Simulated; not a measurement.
# CaWO4 (I4_1/a): the host for defect calculations, part 3 of 3

Aim: the runs on the perfect crystal CaWO4 (I4_1/a) that a defect calculation needs first.

Plane-wave PAW DFT, LDA; relaxation of the host's cell and atoms (the session's first sound run).

So far: The starting structure; Host cell relaxation; Primitive cell on a dense mesh; Self-consistent run; Defect free supercell relaxed from its symmetric sites.

## Step 6: Defect free supercell relaxed from displaced atoms

This step: plane-wave PAW DFT, LDA; relaxation of the defect-free supercell from random displacements, a test of the host's stability.

Contents of pristine.rattled/input.yaml:

```yaml
crystal:
  lattice:
    - [5.1523006809, 5.1523006809, 0.0]
    - [-5.1523006809, 5.1523006809, 0.0]
    - [0.0, 0.0, 11.0141226439]
  atoms:
    - { symbol: Ca, position: [0.25, 0.25, 0.75] }
    - { symbol: Ca, position: [0.25, 0.75, 0.25] }
    - { symbol: Ca, position: [0.75, 0.25, 0.25] }
    - { symbol: Ca, position: [0.75, 0.75, 0.75] }
    - { symbol: Ca, position: [0.0, 0.0, 0.5] }
    - { symbol: Ca, position: [0.0, 0.5, 0.0] }
    - { symbol: Ca, position: [0.5, 0.0, 0.0] }
    - { symbol: Ca, position: [0.5, 0.5, 0.5] }
    - { symbol: W, position: [0.25, 0.25, 0.25] }
    - { symbol: W, position: [0.25, 0.75, 0.75] }
    - { symbol: W, position: [0.75, 0.25, 0.75] }
    - { symbol: W, position: [0.75, 0.75, 0.25] }
    - { symbol: W, position: [0.0, 0.0, 0.0] }
    - { symbol: W, position: [0.0, 0.5, 0.5] }
    - { symbol: W, position: [0.5, 0.0, 0.5] }
    - { symbol: W, position: [0.5, 0.5, 0.0] }
    - { symbol: O, position: [0.03945702, 0.2014025543, 0.9113763732] }
    - { symbol: O, position: [0.03945702, 0.7014025543, 0.4113763732] }
    - { symbol: O, position: [0.53945702, 0.2014025543, 0.4113763732] }
    - { symbol: O, position: [0.53945702, 0.7014025543, 0.9113763732] }
    - { symbol: O, position: [0.46054298, 0.2985974457, 0.9113763732] }
    - { symbol: O, position: [0.46054298, 0.7985974457, 0.4113763732] }
    - { symbol: O, position: [0.96054298, 0.2985974457, 0.4113763732] }
    - { symbol: O, position: [0.96054298, 0.7985974457, 0.9113763732] }
    - { symbol: O, position: [0.21054298, 0.0485974457, 0.3386236268] }
    - { symbol: O, position: [0.21054298, 0.5485974457, 0.8386236268] }
    - { symbol: O, position: [0.71054298, 0.0485974457, 0.8386236268] }
    - { symbol: O, position: [0.71054298, 0.5485974457, 0.3386236268] }
    - { symbol: O, position: [0.28945702, 0.4514025543, 0.3386236268] }
    - { symbol: O, position: [0.28945702, 0.9514025543, 0.8386236268] }
    - { symbol: O, position: [0.78945702, 0.4514025543, 0.8386236268] }
    - { symbol: O, position: [0.78945702, 0.9514025543, 0.3386236268] }
    - { symbol: O, position: [0.0485974457, 0.28945702, 0.1613763732] }
    - { symbol: O, position: [0.0485974457, 0.78945702, 0.6613763732] }
    - { symbol: O, position: [0.5485974457, 0.28945702, 0.6613763732] }
    - { symbol: O, position: [0.5485974457, 0.78945702, 0.1613763732] }
    - { symbol: O, position: [0.4514025543, 0.21054298, 0.1613763732] }
    - { symbol: O, position: [0.4514025543, 0.71054298, 0.6613763732] }
    - { symbol: O, position: [0.9514025543, 0.21054298, 0.6613763732] }
    - { symbol: O, position: [0.9514025543, 0.71054298, 0.1613763732] }
    - { symbol: O, position: [0.2014025543, 0.46054298, 0.5886236268] }
    - { symbol: O, position: [0.2014025543, 0.96054298, 0.0886236268] }
    - { symbol: O, position: [0.7014025543, 0.46054298, 0.0886236268] }
    - { symbol: O, position: [0.7014025543, 0.96054298, 0.5886236268] }
    - { symbol: O, position: [0.2985974457, 0.03945702, 0.5886236268] }
    - { symbol: O, position: [0.2985974457, 0.53945702, 0.0886236268] }
    - { symbol: O, position: [0.7985974457, 0.03945702, 0.0886236268] }
    - { symbol: O, position: [0.7985974457, 0.53945702, 0.5886236268] }
basis:
  ecutwfc: 420
  xc_grid: 2
hamiltonian:
  xc: lda
kpoints:
  mp_grid: { grid: [1, 1, 1] }
scf:
  occupations: { method: fermi_dirac, width: 0.01 }
  max_iter: 80
output:
  forces: true
relax:
  f_tol: 0.01
  max_steps: 120
  random_displacement: { amplitude: 0.08, seed: 57 }
checkpoint:
  write: "../pristine.rattled.run"
  compress: false
  write_wavefunctions: false
  write_every: 100000
```

On the command line:

```bash
$ dft run input.yaml --threads 4 --pin off --max-ram 7536MiB --backend cpu --events-out ev --progress --plain --runs-dir out
```

Numbers of over 12 decimals in the logs are rounded to 6 here.

Output:

```text
[...]
Crystal: 48 atoms, lattice volume = 584.766 Å³
Basis set: ecut = 420 eV, 11429 PW (Γ), exchange–correlation on 100×100×150 points (8 copies of the dense FFT grid, shifted against one another)
Bands: 240, of which v1, the nominal top of the filled ones, is band 192 counted from 1 (191 counted from 0)
Symmetry: 1 space group operations
k-points: 1
[...]
SCF iter   1: F=—  HF=-113033.527963 eV  |F-HF|=—  |Δ(HF+E_count)|=         —  Δρ=1.77e-2  dr2=1.68e0  ethr=1.77e-3  ⟨swp⟩=6.0  Hψ=1011  notcnv=0  defer=16
[...]
SCF iter   8: F=-113033.132369 eV  HF=-113033.132369 eV  |F-HF|=3.49e-7  |Δ(HF+E_count)|=   5.58e-7  Δρ=1.48e-5  dr2=1.40e-6  ethr=6.51e-10  ⟨swp⟩=2.0  Hψ=731  notcnv=0
SCF 1 converged in 8 iterations: F = -113033.132369 eV  dr2 = 1.40e-6
[...]
relax step   1: F+E_penalty+E_count = -113033.13236914 eV  Δ(F+E_penalty+E_count) = +0.000e0 eV  max|allowed force component| = 7.387e0 eV/Å  Δτ_max = 0.0000 Å  (8 SCF iters, dr2 threshold 2.50e-6 eV, accepted)
[...]
relax step   2: F+E_penalty+E_count = -113035.76192639 eV  Δ(F+E_penalty+E_count) = -2.630e0 eV  max|allowed force component| = 1.516e0 eV/Å  Δτ_max = 0.1708 Å  (7 SCF iters, dr2 threshold 1.00e-4 eV, accepted)
relax step   3: F+E_penalty+E_count = -113036.36065294 eV  Δ(F+E_penalty+E_count) = -5.987e-1 eV  max|allowed force component| = 5.771e-2 eV/Å  Δτ_max = 0.1832 Å  (7 SCF iters, dr2 threshold 1.00e-4 eV, accepted)
relax step   4: F+E_penalty+E_count = -113036.36065703 eV  Δ(F+E_penalty+E_count) = -4.089e-6 eV  max|allowed force component| = 5.767e-2 eV/Å  Δτ_max = 0.0000 Å  (4 SCF iters, accepted)
relax step   5: F+E_penalty+E_count = -113036.36662587 eV  Δ(F+E_penalty+E_count) = -5.969e-3 eV  max|allowed force component| = 5.572e-3 eV/Å  Δτ_max = 0.0191 Å  (7 SCF iters, dr2 threshold 2.08e-7 eV, accepted)
[...]
SCF iter   2: F=-113036.366626 eV  HF=-113036.366626 eV  |F-HF|=1.15e-9  |Δ(HF+E_count)|=   3.86e-9  Δρ=2.08e-6  dr2=3.26e-8  ethr=1.90e-11  ⟨swp⟩=3.0  Hψ=532  notcnv=0
SCF 6 converged in 2 iterations: F = -113036.366626 eV  dr2 = 3.26e-8
relax step   6: F+E_penalty+E_count = -113036.36662588 eV  Δ(F+E_penalty+E_count) = -7.785e-9 eV  max|allowed force component| = 5.567e-3 eV/Å  Δτ_max = 0.0000 Å  (2 SCF iters, accepted)
SCF converged after 2 iterations
Free energy (F): -113036.366626 eV
[...]
Internal energy: -113036.366626 eV  (E = F + TS)
E sigma→0 (E₀):  -113036.366626 eV
Fermi energy:    9.897860 eV
[...]
--- Forces (eV/Å), atoms counted from 1 ---
  atom   1  Ca    -0.00186445    -0.00039687    -0.00001072
  atom   2  Ca    -0.00008489    -0.00121169    -0.00159870
  atom   3  Ca    -0.00043452    -0.00076872     0.00074934
  atom   4  Ca     0.00078198     0.00001253     0.00014904
  atom   5  Ca    -0.00175105     0.00038388    -0.00211356
  atom   6  Ca    -0.00096760     0.00132422    -0.00154119
  atom   7  Ca    -0.00215592     0.00131728    -0.00100878
  atom   8  Ca     0.00123467     0.00160917    -0.00181061
  atom   9  W     -0.00049872    -0.00120741    -0.00274349
  atom  10  W     -0.00089776     0.00109112     0.00496315
  atom  11  W      0.00042623     0.00127920     0.00362975
  atom  12  W      0.00089191    -0.00000767    -0.00447684
  atom  13  W     -0.00140330    -0.00069898    -0.00035432
  atom  14  W     -0.00126222     0.00190859     0.00221077
  atom  15  W      0.00063677     0.00161862    -0.00079410
  atom  16  W      0.00194928    -0.00002238     0.00044781
  atom  17  O     -0.00000931    -0.00556721     0.00003908
  atom  18  O      0.00371442    -0.00248068     0.00103997
  atom  19  O      0.00174955    -0.00188754    -0.00034102
  atom  20  O     -0.00026908    -0.00128385    -0.00098085
  atom  21  O     -0.00138914     0.00293885     0.00186499
  atom  22  O      0.00036736     0.00199316    -0.00347269
  atom  23  O      0.00086251    -0.00041129    -0.00070317
  atom  24  O     -0.00268432     0.00313441     0.00072031
  atom  25  O     -0.00035460     0.00225735     0.00162263
  atom  26  O     -0.00209004     0.00286317    -0.00053141
  atom  27  O     -0.00355646     0.00369765    -0.00442934
  atom  28  O      0.00182424     0.00038816     0.00259680
  atom  29  O     -0.00062930     0.00096754     0.00217994
  atom  30  O      0.00030044    -0.00166332     0.00082404
  atom  31  O      0.00148792    -0.00336928    -0.00190286
  atom  32  O      0.00216650    -0.00217853     0.00137143
  atom  33  O      0.00383682     0.00127467     0.00265811
  atom  34  O     -0.00085835    -0.00124919    -0.00035379
  atom  35  O      0.00079814     0.00204838     0.00147405
  atom  36  O      0.00400746     0.00053694    -0.00160059
  atom  37  O     -0.00223804     0.00067614     0.00117330
  atom  38  O     -0.00155687    -0.00168933    -0.00133901
  atom  39  O     -0.00040457    -0.00197881    -0.00254020
  atom  40  O     -0.00106253    -0.00197866    -0.00094350
  atom  41  O     -0.00263109    -0.00250926    -0.00263393
  atom  42  O     -0.00032568     0.00058608     0.00239979
  atom  43  O     -0.00107002    -0.00012834     0.00064338
  atom  44  O     -0.00188113    -0.00267748     0.00127939
  atom  45  O      0.00319102     0.00000414     0.00142756
  atom  46  O      0.00266488     0.00026457     0.00127118
  atom  47  O      0.00138326     0.00139525     0.00147242
  atom  48  O      0.00006500    -0.00022195     0.00000842
  max |Σ_I F_I| component: 1.74e-5 eV/Å
--- Relaxed structure (6 steps of the walk, 6 accepted, 0 SCFs on fresh bases) ---
  F+E_penalty+E_count = -113036.36662588 eV   max|allowed force component| = 5.567e-3 eV/Å
  atoms:
    - { symbol: Ca, position: [0.250825, 0.249580, 0.750939] }
    - { symbol: Ca, position: [0.250713, 0.749725, 0.250956] }
    - { symbol: Ca, position: [0.750692, 0.249753, 0.250912] }
    - { symbol: Ca, position: [0.750821, 0.749635, 0.750929] }
    - { symbol: Ca, position: [0.000783, -0.000291, 0.500974] }
    - { symbol: Ca, position: [0.000709, 0.499637, 0.000952] }
    - { symbol: Ca, position: [0.500744, -0.000458, 0.000948] }
    - { symbol: Ca, position: [0.500713, 0.499674, 0.500956] }
    - { symbol: W, position: [0.250665, 0.249729, 0.250919] }
    - { symbol: W, position: [0.250822, 0.749503, 0.750898] }
    - { symbol: W, position: [0.750775, 0.249543, 0.750949] }
    - { symbol: W, position: [0.750693, 0.749843, 0.251010] }
    - { symbol: W, position: [0.000703, -0.000413, 0.000851] }
    - { symbol: W, position: [0.000812, 0.499772, 0.500960] }
    - { symbol: W, position: [0.500810, -0.000208, 0.501001] }
    - { symbol: W, position: [0.500666, 0.499547, 0.000849] }
    - { symbol: O, position: [0.041864, 0.200538, 0.912299] }
    - { symbol: O, position: [0.041514, 0.700658, 0.412239] }
    - { symbol: O, position: [0.541530, 0.200618, 0.412234] }
    - { symbol: O, position: [0.541766, 0.700493, 0.912293] }
    - { symbol: O, position: [0.459896, 0.298599, 0.912188] }
    - { symbol: O, position: [0.459709, 0.798895, 0.412418] }
    - { symbol: O, position: [0.959790, 0.298924, 0.412311] }
    - { symbol: O, position: [0.959928, 0.798621, 0.912207] }
    - { symbol: O, position: [0.209609, 0.048802, 0.339488] }
    - { symbol: O, position: [0.209997, 0.548643, 0.839622] }
    - { symbol: O, position: [0.710058, 0.048673, 0.839703] }
    - { symbol: O, position: [0.709627, 0.548903, 0.339567] }
    - { symbol: O, position: [0.291570, 0.450607, 0.339600] }
    - { symbol: O, position: [0.291750, 0.950412, 0.839512] }
    - { symbol: O, position: [0.791668, 0.450455, 0.839582] }
    - { symbol: O, position: [0.791580, 0.950751, 0.339673] }
    - { symbol: O, position: [0.049780, 0.290715, 0.162271] }
    - { symbol: O, position: [0.049977, 0.790471, 0.662205] }
    - { symbol: O, position: [0.549931, 0.290396, 0.662212] }
    - { symbol: O, position: [0.549767, 0.790835, 0.162421] }
    - { symbol: O, position: [0.451500, 0.208750, 0.162216] }
    - { symbol: O, position: [0.451794, 0.708746, 0.662295] }
    - { symbol: O, position: [0.951737, 0.208773, 0.662354] }
    - { symbol: O, position: [0.951516, 0.708825, 0.162304] }
    - { symbol: O, position: [0.201712, 0.458862, 0.589648] }
    - { symbol: O, position: [0.201552, 0.958663, 0.089509] }
    - { symbol: O, position: [0.701502, 0.458731, 0.089552] }
    - { symbol: O, position: [0.701747, 0.958873, 0.589647] }
    - { symbol: O, position: [0.299824, 0.040709, 0.589549] }
    - { symbol: O, position: [0.299853, 0.540638, 0.089544] }
    - { symbol: O, position: [0.799873, 0.040577, 0.089560] }
    - { symbol: O, position: [0.799896, 0.540588, 0.589593] }
```

Run time: 7 s. Hardware: 4 threads of Intel Xeon 6975P-C (Granite Rapids), shared host; peak memory 0.87 GiB; 24 s of CPU time.

The steps of the relaxation:

```
step  energy less that of the first step (eV)  largest force component (eV/Å)
   1                                   0.0000                          7.3872
   2                                  -2.6296                          1.5165
   3                                  -3.2283                          0.0577
   4                                  -3.2283                          0.0577
   5                                  -3.2343                          0.0056
   6                                  -3.2343                          0.0056
```

The atoms that moved most (Å, from the sites as typed, ahead of the random displacement, the mean shift of all atoms taken out):

```
atom      dx      dy      dz  length
 O28  -0.012  -0.005   0.000   0.013
 O36  -0.007   0.011   0.001   0.013
 O25  -0.011  -0.006  -0.001   0.013
 O17   0.011   0.006   0.000   0.013
 O22  -0.011  -0.005   0.001   0.012
 O30   0.011   0.005  -0.001   0.012
 O20   0.011   0.005   0.000   0.012
 O42   0.005  -0.011  -0.001   0.012
```

The relaxation ends 67 meV an atom lower than the displaced start, with a largest force component of 0.0056 eV/Å.

## Step 7: What came out

```
primitive cell vectors, lengths                                      : 6.603, 6.603, 6.603 Å
supercell relaxed in its symmetry less the displaced and relaxed one : 0.000 eV
energy an atom at the zone centre alone less that on the dense mesh  : 0.018 eV
```

**Reading.** Step 2: First to last step the energy falls by 0.213 eV, across changes of basis; the largest move, 0.045 Å, is that of O6 and 7 other atoms alike. Step 5: From the first step to the last the energy fell by 0.006 eV, and the largest move was 0.011 Å (O44 and 31 other atoms alike). Step 6: The energy fell by 3.234 eV from the randomly displaced start; against the sites as typed, O28 ends farthest off, by 0.01 Å, once the mean shift is taken out. The displaced cell ends within 0.01 eV of the symmetric one relaxed in its symmetry, so no lower structure shows in this supercell. All at zero temperature.

[Logs are printed without paths, hosts, clocks, repeated set-up lines and the standing remarks that a program may print on its own settings, such as how far it seeks lower states.]

[Hosts, paths, dates, database ids (printed as entryN), source tags and the programs' standing remarks are cut or masked in the printed files.]

[Runs of the host that timed out are not shown.]

[For some hosts the program warned that the k-mesh of the response run may be too coarse for force constants and the static dielectric constant; such warnings are not always shown.]
